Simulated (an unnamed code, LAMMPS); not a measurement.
# Glassy 75SrO-25TiO2 (mol %) (63 atoms): where an added charge goes

Aim: add and remove one electron in glassy 75SrO-25TiO2 (mol %) (63 atoms), with atoms held and relaxed, and read trapping energy and localisation.

Program: the unnamed code. Level of theory: Kohn-Sham DFT, PBE, PAW (set soft_1), plane waves. Results are calculated unless marked as measured.

## 1. The starting structure

The cell holds 63 atoms: 21 Sr, 7 Ti and 35 O. Cell: a = 9.991 Å, b = 9.991 Å, c = 9.991 Å, α = 90.0°, β = 90.0°, γ = 90.0°. 63 atoms (21 Sr, 7 Ti, 35 O) placed at random at 4.92 g/cm³, melted at 4000 K for 10 ps at fixed volume with the Morse and Coulomb pair potential with partial charges (Pedone, Malavasi, Menziani, Cormack and Segre, J. Phys. Chem. B 110, 11780 (2006)). Quenched from 4000 K to 300 K at 25 K/ps and fixed volume, held 10 ps at zero pressure.

Limits known from the start: The quench rate of 25 K/ps is orders of magnitude faster than experiment, which tends to freeze in extra defects. The network of bonds at the start is that of the classical potential that made the cell, and needn't be the one that DFT or experiment would give. Sampling is at Γ alone, for a cell whose shortest periodic width is 10 Å.

## 2. Single point at the start

A single point comes first, to see the forces before anything moves.

The input, input.yaml:

```yaml
crystal:
  lattice:
    - [9.9912, 0.0, 0.0]
    - [0.0, 9.9912, 0.0]
    - [0.0, 0.0, 9.9912]
  atoms:
    - { symbol: Sr, position: [0.61089, 0.09024, 0.26683] }
    - { symbol: Sr, position: [0.86851, 0.80955, 0.70562] }
    - { symbol: Sr, position: [0.99085, 0.12279, 0.77768] }
    - { symbol: Sr, position: [0.98329, 0.23912, 0.47007] }
    - { symbol: Sr, position: [0.89212, 0.33455, 0.20204] }
    - { symbol: Sr, position: [0.55916, 0.76696, 0.54296] }
    - { symbol: Sr, position: [0.75329, 0.97242, 0.9863] }
    - { symbol: Sr, position: [0.90999, 0.42276, 0.90079] }
    - { symbol: Sr, position: [0.34276, 0.56519, 0.66225] }
    - { symbol: Sr, position: [0.78227, 0.65749, 0.28562] }
    - { symbol: Sr, position: [0.62641, 0.09763, 0.60951] }
    - { symbol: Sr, position: [0.21837, 0.48959, 0.02639] }
    - { symbol: Sr, position: [0.32894, 0.21895, 0.00583] }
    - { symbol: Sr, position: [0.06348, 0.03755, 0.12467] }
    - { symbol: Sr, position: [0.30369, 0.27027, 0.37496] }
    - { symbol: Sr, position: [0.32032, 0.25766, 0.718] }
    - { symbol: Sr, position: [0.12121, 0.63373, 0.33656] }
    - { symbol: Sr, position: [0.57096, 0.65026, 0.91513] }
    - { symbol: Sr, position: [0.63806, 0.33922, 0.8542] }
    - { symbol: Sr, position: [0.98211, 0.56661, 0.60761] }
    - { symbol: Sr, position: [0.35322, 0.81823, 0.21503] }
    - { symbol: Ti, position: [0.53287, 0.46377, 0.21979] }
    - { symbol: Ti, position: [0.96996, 0.73344, 0.0185] }
    - { symbol: Ti, position: [0.18992, 0.81204, 0.85269] }
    - { symbol: Ti, position: [0.68922, 0.42249, 0.53529] }
    - { symbol: Ti, position: [0.45232, 0.94673, 0.84621] }
    - { symbol: Ti, position: [0.90105, 0.93413, 0.39536] }
    - { symbol: Ti, position: [0.2519, 0.94347, 0.52095] }
    - { symbol: O, position: [0.87516, 0.46299, 0.42031] }
    - { symbol: O, position: [0.15703, 0.85235, 0.67273] }
    - { symbol: O, position: [0.69475, 0.58714, 0.64298] }
    - { symbol: O, position: [0.13544, 0.26894, 0.1774] }
    - { symbol: O, position: [0.98747, 0.8949, 0.90074] }
    - { symbol: O, position: [0.18514, 0.44832, 0.51962] }
    - { symbol: O, position: [0.51032, 0.12211, 0.87366] }
    - { symbol: O, position: [0.52928, 0.359, 0.61304] }
    - { symbol: O, position: [0.81529, 0.34138, 0.67551] }
    - { symbol: O, position: [0.4093, 0.97033, 0.65225] }
    - { symbol: O, position: [0.68874, 0.27306, 0.43547] }
    - { symbol: O, position: [0.15852, 0.7697, 0.04966] }
    - { symbol: O, position: [0.26822, 0.98715, 0.90809] }
    - { symbol: O, position: [0.9168, 0.75814, 0.46068] }
    - { symbol: O, position: [0.38587, 0.55741, 0.18721] }
    - { symbol: O, position: [0.36413, 0.76764, 0.82379] }
    - { symbol: O, position: [0.63522, 0.89717, 0.76824] }
    - { symbol: O, position: [0.42421, 0.44373, 0.87842] }
    - { symbol: O, position: [0.66296, 0.48261, 0.10286] }
    - { symbol: O, position: [0.47892, 0.29271, 0.20788] }
    - { symbol: O, position: [0.29759, 0.76893, 0.46719] }
    - { symbol: O, position: [0.87138, 0.01942, 0.57027] }
    - { symbol: O, position: [0.69383, 0.89247, 0.3747] }
    - { symbol: O, position: [0.36426, 0.01552, 0.37377] }
    - { symbol: O, position: [0.49962, 0.89422, 0.0252] }
    - { symbol: O, position: [0.81379, 0.68723, 0.93663] }
    - { symbol: O, position: [0.58794, 0.52714, 0.37981] }
    - { symbol: O, position: [0.09328, 0.94667, 0.37635] }
    - { symbol: O, position: [0.81836, 0.20134, 0.9693] }
    - { symbol: O, position: [0.18619, 0.1182, 0.57708] }
    - { symbol: O, position: [0.912, 0.83136, 0.15606] }
    - { symbol: O, position: [0.9872, 0.56614, 0.11525] }
    - { symbol: O, position: [0.87578, 0.08441, 0.28896] }
    - { symbol: O, position: [0.09398, 0.63244, 0.82822] }
    - { symbol: O, position: [0.1313, 0.30988, 0.86157] }
kpoints:
  mp_grid: { grid: [1, 1, 1] }
hamiltonian:
  xc: pbe
  pseudopotentials: { kind: paw, paw: { folder: soft_1 } }
scf:
  occupations: { method: gaussian, width: 0.05 }
output:
  forces: true
```

The run is started by

```console
dft run input.yaml --threads 4 --pin off --max-ram 8192MiB --backend cpu --events-out ev --progress --plain --runs-dir out
```

Numbers of over 12 decimals in the logs are rounded to 6 here.

The program printed:

```text
Engine: dft, aarch64-unknown-linux-gnu
Pseudopotentials: kind: paw
Pseudopotential: Sr, paw, valence charge 10, recommended cutoff 420 eV (normal), soft_1/Sr.paw
Pseudopotential: Ti, paw, valence charge 12, recommended cutoff 420 eV (normal), soft_1/Ti.paw
Pseudopotential: O, paw, valence charge 6, recommended cutoff 420 eV (normal), soft_1/O.paw
[... 5 lines on functional and potentials left out ...]
Crystal: 63 atoms, lattice volume = 997.362 Å³
Basis set: ecut = 420 eV, 19549 PW (Γ), exchange–correlation on 144×144×144 points (8 copies of the dense FFT grid, shifted against one another)
Bands: 315, of which v1, the nominal top of the filled ones, is band 252 counted from 1 (251 counted from 0)
Symmetry: 1 space group operations
Space group: P1 (ITA 1), of the structure as read, at distance tolerance 1.0e-4 Å
k-points: 1
[... 7 lines on functional and potentials left out ...]
Initial density: superposition of atomic densities (chi_scale 0.1, normalization cell, long waves kept (reshape's long-wave potential 0.72 eV rms))
Initial wavefunctions: pseudopotential atomic-orbital guess
Functional: x = pbe(κ = 0.804, μ = 0.219515), c = pbe(β = 0.066725)
SCF iter   1: F=—  HF=-111892.444576 eV  |F-HF|=—  |Δ(HF+E_count)|=         —  Δρ=9.41e-2  dr2=2.46e2  ethr=3.10e-3  ⟨swp⟩=11.0  Hψ=1958  notcnv=0  defer=23
preconditioner: auto → Resta (q_TF=auto, 2.435 Å⁻¹)  ε∞=4.2  [insulator: Δε(μ)=0.154 eV  Ē_g=13.269 eV  σ=0.050 eV  W_gap=0.97  n_scr=250 (ndim 8)  ℏωp=23.7 eV  f_vac=0.000  D(μ)=4.27/eV (n_scr^D=6)  ε∞_Penn≈4.2]
SCF iter   2: F=—  HF=-111873.875150 eV  |F-HF|=—  |Δ(HF+E_count)|=    1.86e1  Δρ=3.35e-2  dr2=2.03e1  ethr=3.10e-3  ⟨swp⟩=4.0  Hψ=609  notcnv=0  defer=55
SCF iter   3: F=—  HF=-111871.149126 eV  |F-HF|=—  |Δ(HF+E_count)|=    2.73e0  Δρ=1.61e-2  dr2=5.23e0  ethr=3.10e-3  ⟨swp⟩=4.0  Hψ=543  notcnv=0  defer=58
SCF iter   4: F=—  HF=-111870.587725 eV  |F-HF|=—  |Δ(HF+E_count)|=   5.61e-1  Δρ=5.84e-3  dr2=7.81e-1  ethr=1.04e-3  ⟨swp⟩=6.0  Hψ=379  notcnv=0  defer=58
SCF iter   5: F=—  HF=-111870.553506 eV  |F-HF|=—  |Δ(HF+E_count)|=   3.42e-2  Δρ=2.61e-3  dr2=1.57e-1  ethr=1.55e-4  ⟨swp⟩=7.0  Hψ=470  notcnv=0  defer=57
SCF iter   6: F=—  HF=-111870.541686 eV  |F-HF|=—  |Δ(HF+E_count)|=   1.18e-2  Δρ=1.03e-3  dr2=2.30e-2  ethr=3.12e-5  ⟨swp⟩=6.0  Hψ=381  notcnv=0  defer=34
automatic band count: iteration 6 solves 292 bands in place of 315: the levels show a gap, and the empty bands left out lie too high to hold charge; the band table lists the bands solved (type scf.n_extra_bands for more)
SCF iter   7: F=—  HF=-111870.539986 eV  |F-HF|=—  |Δ(HF+E_count)|=   1.70e-3  Δρ=5.55e-4  dr2=6.46e-3  ethr=4.56e-6  ⟨swp⟩=4.0  Hψ=450  notcnv=0  defer=34
SCF iter   8: F=—  HF=-111870.539143 eV  |F-HF|=—  |Δ(HF+E_count)|=   8.42e-4  Δρ=2.17e-4  dr2=1.43e-3  ethr=1.28e-6  ⟨swp⟩=2.0  Hψ=364  notcnv=0  defer=34
SCF iter   9: F=—  HF=-111870.538930 eV  |F-HF|=—  |Δ(HF+E_count)|=   2.13e-4  Δρ=1.06e-4  dr2=2.69e-4  ethr=2.84e-7  ⟨swp⟩=2.0  Hψ=364  notcnv=0  defer=34
SCF iter  10: F=—  HF=-111870.538914 eV  |F-HF|=—  |Δ(HF+E_count)|=   1.57e-5  Δρ=5.02e-5  dr2=1.98e-5  ethr=5.35e-8  ⟨swp⟩=2.0  Hψ=412  notcnv=0  defer=34
SCF iter  11: F=—  HF=-111870.541030 eV  |F-HF|=—  |Δ(HF+E_count)|=   2.12e-3  Δρ=1.01e-5  dr2=1.16e-6  ethr=3.93e-9  ⟨swp⟩=4.0  Hψ=518  notcnv=0  defer=34
SCF iter  12: F=—  HF=-111870.541031 eV  |F-HF|=—  |Δ(HF+E_count)|=   7.15e-7  Δρ=5.14e-6  dr2=2.63e-7  ethr=2.30e-10  ⟨swp⟩=2.0  Hψ=506  notcnv=0  defer=34
SCF iter  13: F=-111870.541031 eV  HF=-111870.541031 eV  |F-HF|=9.68e-9  |Δ(HF+E_count)|=   7.99e-8  Δρ=2.04e-6  dr2=4.06e-8  ethr=1.98e-11  ⟨swp⟩=5.0  Hψ=1030  notcnv=0
SCF 1 converged in 13 iterations: F = -111870.541031 eV  dr2 = 4.06e-8
  greatest PAW one-centre occupation: 0.999 electrons in one spin orbital (limit 2), on the Ti atom at site 27 (counted from 0), in its partial waves of l = 0
SCF converged after 13 iterations
Free energy (F): -111870.541031 eV
Harris-Foulkes:  -111870.541031 eV  (|F-HF|=9.68e-9)
Internal energy: -111870.541031 eV  (E = F + TS)
E sigma→0 (E₀):  -111870.541031 eV
Fermi energy:    9.450923 eV
--- Per-component energies (eV) ---
  E_band       = -2993.155729
  E_kinetic    = 12772.517881
  E_local      = -36126.559712  (includes V_loc(G=0)·N_el)
  E_nonlocal   = 7120.837895
  E_hartree    = 12182.027112
  E_xc         = -7046.870279
  E_vxc        = -7543.721734  (∫ρ·V_xc dr)
  E_paw        = -69456.697166  (= ΣΔE_a)
  E_vpaw       = -3580.309231  (= ΣTr[D̂ρ^β])
  E_aug_tail   = 0.025752  (compensation charges beyond the density's cutoff)
  E_ewald      = -31315.822515
  E_smearing   = -0.000000  (= −TS)
  E_closure    = -0.000000  (closes the sum)
  Σ components = -111870.541031   (vs F -111870.541031, Δ=0.00e0)
--- Forces (eV/Å), atoms counted from 1 ---
  atom   1  Sr     0.09209506     0.13503179     0.63839020
  atom   2  Sr    -0.57344181     0.46090891     0.16212003
  atom   3  Sr     0.91113169    -0.38189186    -0.30539417
  atom   4  Sr    -0.48565211    -0.58669326     0.92974708
  atom   5  Sr    -0.63810045     0.20144030    -0.14437271
  atom   6  Sr    -0.05492536     0.81291944    -0.42624665
  atom   7  Sr    -0.87872514    -0.74616066    -0.09481163
  atom   8  Sr     1.58403773     1.01198038    -0.24521156
  atom   9  Sr    -0.62623419     0.22744830    -0.11590475
  atom  10  Sr    -0.04794485    -0.00133384    -0.19805191
  atom  11  Sr     0.29928437     0.12545651    -0.12283407
  atom  12  Sr    -0.67230724     1.32832095    -0.81895764
  atom  13  Sr     0.36991562    -0.90353057     1.03624036
  atom  14  Sr     0.01242659    -0.90345948     0.64965924
[...]
atom  62  O     -0.18833884    -0.04271392     0.21357370
  atom  63  O     -0.17962230    -0.28329946     0.23003520
  max |Σ_I F_I| component: 6.57e-5 eV/Å
```

Wall time 13 s (4 threads of Arm Neoverse V2, shared host); peak memory 1.3 GiB.

In the SCF lines HF is the Harris–Foulkes energy and dr2 the Hartree energy of the density residual, in eV; the loop may stop once dr2 is under the threshold and the program's other checks hold. Hψ counts applications of the Hamiltonian.

The r.m.s. force at the start is 0.76 eV/Å.

## 3. Relaxation

With the cell held, the atoms are moved downhill towards a nearby minimum.

The input, input.yaml:

```yaml
crystal:
  lattice:
    - [9.9912, 0.0, 0.0]
    - [0.0, 9.9912, 0.0]
    - [0.0, 0.0, 9.9912]
  atoms:
    [... the 63 atom lines of step 2 ...]
kpoints:
  mp_grid: { grid: [1, 1, 1] }
hamiltonian:
  xc: pbe
  pseudopotentials: { kind: paw, paw: { folder: soft_1 } }
scf:
  occupations: { method: gaussian, width: 0.05 }
output:
  forces: true
relax:
  f_tol: 0.05
  max_steps: 120
```

The program printed:

```text
[...]
Crystal: 63 atoms, lattice volume = 997.362 Å³
Basis set: ecut = 420 eV, 19549 PW (Γ), exchange–correlation on 144×144×144 points (8 copies of the dense FFT grid, shifted against one another)
Bands: 315, of which v1, the nominal top of the filled ones, is band 252 counted from 1 (251 counted from 0)
Symmetry: 1 space group operations
[...]
k-points: 1
[...]
SCF iter   1: F=—  HF=-111892.444573 eV  |F-HF|=—  |Δ(HF+E_count)|=         —  Δρ=9.41e-2  dr2=2.46e2  ethr=3.10e-3  ⟨swp⟩=11.0  Hψ=1958  notcnv=0  defer=23
[...]
SCF iter  10: F=-111870.541019 eV  HF=-111870.541030 eV  |F-HF|=1.06e-5  |Δ(HF+E_count)|=   5.38e-5  Δρ=5.04e-5  dr2=2.03e-5  ethr=1.24e-8  ⟨swp⟩=3.0  Hψ=1226  notcnv=0
SCF 1 converged in 10 iterations: F = -111870.541019 eV  dr2 = 2.03e-5
[...]
relax step   1: F+E_penalty+E_count = -111870.54101932 eV  Δ(F+E_penalty+E_count) = +0.000e0 eV  max|allowed force component| = 2.172e0 eV/Å  Δτ_max = 0.0000 Å  (10 SCF iters, dr2 threshold 6.25e-5 eV, accepted)
[...]
relax step   2: F+E_penalty+E_count = -111873.63558834 eV  Δ(F+E_penalty+E_count) = -3.095e0 eV  max|allowed force component| = 1.209e0 eV/Å  Δτ_max = 0.1949 Å  (8 SCF iters, dr2 threshold 1.00e-4 eV, accepted)
[...]
relax step   3: F+E_penalty+E_count = -111874.68492242 eV  Δ(F+E_penalty+E_count) = -1.049e0 eV  max|allowed force component| = 7.566e-1 eV/Å  Δτ_max = 0.1670 Å  (7 SCF iters, dr2 threshold 9.13e-5 eV, accepted)
relax step   4: F+E_penalty+E_count = -111875.48407259 eV  Δ(F+E_penalty+E_count) = -7.992e-1 eV  max|allowed force component| = 5.053e-1 eV/Å  Δτ_max = 0.2000 Å  (8 SCF iters, dr2 threshold 1.00e-4 eV, accepted)
relax step   5: F+E_penalty+E_count = -111875.80354432 eV  Δ(F+E_penalty+E_count) = -3.195e-1 eV  max|allowed force component| = 5.103e-1 eV/Å  Δτ_max = 0.1947 Å  (8 SCF iters, dr2 threshold 1.00e-4 eV, accepted)
relax step   6: F+E_penalty+E_count = -111876.04179487 eV  Δ(F+E_penalty+E_count) = -2.383e-1 eV  max|allowed force component| = 3.057e-1 eV/Å  Δτ_max = 0.2000 Å  (8 SCF iters, dr2 threshold 1.00e-4 eV, accepted)
relax step   7: F+E_penalty+E_count = -111876.11430686 eV  Δ(F+E_penalty+E_count) = -7.251e-2 eV  max|allowed force component| = 1.692e-1 eV/Å  Δτ_max = 0.2000 Å  (9 SCF iters, dr2 threshold 3.35e-5 eV, accepted)
relax step   8: F+E_penalty+E_count = -111876.13339431 eV  Δ(F+E_penalty+E_count) = -1.909e-2 eV  max|allowed force component| = 1.928e-1 eV/Å  Δτ_max = 0.0465 Å  (7 SCF iters, dr2 threshold 8.78e-6 eV, accepted)
relax step   9: F+E_penalty+E_count = -111876.22679267 eV  Δ(F+E_penalty+E_count) = -9.340e-2 eV  max|allowed force component| = 2.727e-1 eV/Å  Δτ_max = 0.2000 Å  (9 SCF iters, dr2 threshold 1.14e-5 eV, accepted)
relax step  10: F+E_penalty+E_count = -111876.30947352 eV  Δ(F+E_penalty+E_count) = -8.268e-2 eV  max|allowed force component| = 2.679e-1 eV/Å  Δτ_max = 0.1937 Å  (7 SCF iters, dr2 threshold 7.44e-5 eV, accepted)
relax step  11: F+E_penalty+E_count = -111876.41139280 eV  Δ(F+E_penalty+E_count) = -1.019e-1 eV  max|allowed force component| = 4.579e-1 eV/Å  Δτ_max = 0.2000 Å  (7 SCF iters, dr2 threshold 6.93e-5 eV, accepted)
relax step  12: F+E_penalty+E_count = -111876.54736467 eV  Δ(F+E_penalty+E_count) = -1.360e-1 eV  max|allowed force component| = 1.643e-1 eV/Å  Δτ_max = 0.1950 Å  (7 SCF iters, dr2 threshold 1.00e-4 eV, accepted)
relax step  13: F+E_penalty+E_count = -111876.63624006 eV  Δ(F+E_penalty+E_count) = -8.888e-2 eV  max|allowed force component| = 2.752e-1 eV/Å  Δτ_max = 0.1950 Å  (9 SCF iters, dr2 threshold 3.47e-6 eV, accepted)
relax step  14: F+E_penalty+E_count = -111876.73702693 eV  Δ(F+E_penalty+E_count) = -1.008e-1 eV  max|allowed force component| = 1.600e-1 eV/Å  Δτ_max = 0.2000 Å  (9 SCF iters, dr2 threshold 9.75e-6 eV, accepted)
relax step  15: F+E_penalty+E_count = -111876.73036132 eV  Δ(F+E_penalty+E_count) = +6.666e-3 eV  max|allowed force component| = 2.358e-1 eV/Å  Δτ_max = 0.1284 Å  (9 SCF iters, dr2 threshold 8.66e-6 eV, rejected (line search))
relax step  16: F+E_penalty+E_count = -111876.76639421 eV  Δ(F+E_penalty+E_count) = -2.937e-2 eV  max|allowed force component| = 7.386e-2 eV/Å  Δτ_max = 0.0626 Å  (11 SCF iters, accepted)
relax step  17: F+E_penalty+E_count = -111876.78941179 eV  Δ(F+E_penalty+E_count) = -2.302e-2 eV  max|allowed force component| = 6.041e-2 eV/Å  Δτ_max = 0.1000 Å  (11 SCF iters, accepted)
relax step  18: F+E_penalty+E_count = -111876.79487360 eV  Δ(F+E_penalty+E_count) = -5.462e-3 eV  max|allowed force component| = 7.689e-2 eV/Å  Δτ_max = 0.1060 Å  (11 SCF iters, accepted)
relax step  19: F+E_penalty+E_count = -111876.79892859 eV  Δ(F+E_penalty+E_count) = -4.055e-3 eV  max|allowed force component| = 1.280e-1 eV/Å  Δτ_max = 0.2000 Å  (9 SCF iters, dr2 threshold 3.96e-6 eV, accepted)
relax step  20: F+E_penalty+E_count = -111876.80918573 eV  Δ(F+E_penalty+E_count) = -1.026e-2 eV  max|allowed force component| = 5.197e-2 eV/Å  Δτ_max = 0.0597 Å  (6 SCF iters, dr2 threshold 1.64e-5 eV, accepted)
relax step  21: F+E_penalty+E_count = -111876.79459430 eV  Δ(F+E_penalty+E_count) = +1.459e-2 eV  max|allowed force component| = 1.188e-1 eV/Å  Δτ_max = 0.2000 Å  (12 SCF iters, rejected (line search))
relax step  22: F+E_penalty+E_count = -111876.81851070 eV  Δ(F+E_penalty+E_count) = -9.325e-3 eV  max|allowed force component| = 5.430e-2 eV/Å  Δτ_max = 0.0975 Å  (11 SCF iters, accepted)
relax step  23: F+E_penalty+E_count = -111876.81871754 eV  Δ(F+E_penalty+E_count) = -2.068e-4 eV  max|allowed force component| = 6.348e-2 eV/Å  Δτ_max = 0.0976 Å  (11 SCF iters, accepted)
relax step  24: F+E_penalty+E_count = -111876.80531084 eV  Δ(F+E_penalty+E_count) = +1.341e-2 eV  max|allowed force component| = 1.650e-1 eV/Å  Δτ_max = 0.1245 Å  (9 SCF iters, dr2 threshold 4.03e-6 eV, rejected (line search))
[...]
relax step  25: F+E_penalty+E_count = -111876.82454879 eV  Δ(F+E_penalty+E_count) = -5.831e-3 eV  max|allowed force component| = 4.833e-2 eV/Å  Δτ_max = 0.0398 Å  (11 SCF iters, accepted)
SCF converged after 11 iterations
Free energy (F): -111876.824549 eV
[...]
Internal energy: -111876.824549 eV  (E = F + TS)
E sigma→0 (E₀):  -111876.824549 eV
Fermi energy:    9.339979 eV
[...]
--- Forces (eV/Å), atoms counted from 1 ---
  atom   1  Sr     0.01035149     0.00461896     0.02190577
  atom   2  Sr     0.00180487     0.00343193    -0.00671848
  atom   3  Sr    -0.01164955     0.01644545    -0.00767967
  atom   4  Sr    -0.00635882     0.01445659    -0.00192885
  atom   5  Sr    -0.00758238     0.01187905     0.00774545
  atom   6  Sr     0.01879681    -0.00174307    -0.00343240
  atom   7  Sr     0.00550861    -0.00115553    -0.00094444
  atom   8  Sr    -0.01207693    -0.00768151    -0.00585646
  atom   9  Sr     0.01749250    -0.02222167     0.00550632
  atom  10  Sr    -0.00412127    -0.01221594     0.00802107
  atom  11  Sr    -0.00590279     0.00591860    -0.01890457
  atom  12  Sr     0.01442195    -0.00025636     0.01789276
  atom  13  Sr    -0.00315258     0.02518816     0.01380216
  atom  14  Sr    -0.00543180    -0.00523301     0.01003395
[...]
atom  62  O      0.00650905     0.01105059     0.00669241
  atom  63  O     -0.01012924     0.01237818     0.00066786
  max |Σ_I F_I| component: 8.06e-5 eV/Å
--- Relaxed structure (25 steps of the walk, 22 accepted, 0 SCFs on fresh bases) ---
  F+E_penalty+E_count = -111876.82454879 eV   max|allowed force component| = 4.833e-2 eV/Å
  atoms:
    - { symbol: Sr, position: [0.568871, 0.095316, 0.321407] }
    - { symbol: Sr, position: [0.831870, 0.789124, 0.711683] }
    - { symbol: Sr, position: [1.008308, 0.099844, 0.780813] }
    - { symbol: Sr, position: [0.928673, 0.227820, 0.473413] }
[...]
- { symbol: O, position: [0.158206, 0.308160, 0.816098] }
```

Elapsed: 2.7 min, on 4 threads; peak memory 1.3 GiB.

The relaxation converged after 25 steps, 6.28 eV below its start, with a largest force component of 0.048 eV/Å.

(Part 1 of 4 ends here.)

[Logs are printed without paths, hosts, clocks, repeated set-up lines and the standing remarks that a program may print on its own settings, such as how far it seeks lower states.]

[Hosts, paths, dates, database ids (printed as entryN), source tags and the programs' standing remarks are cut or masked in the printed files.]
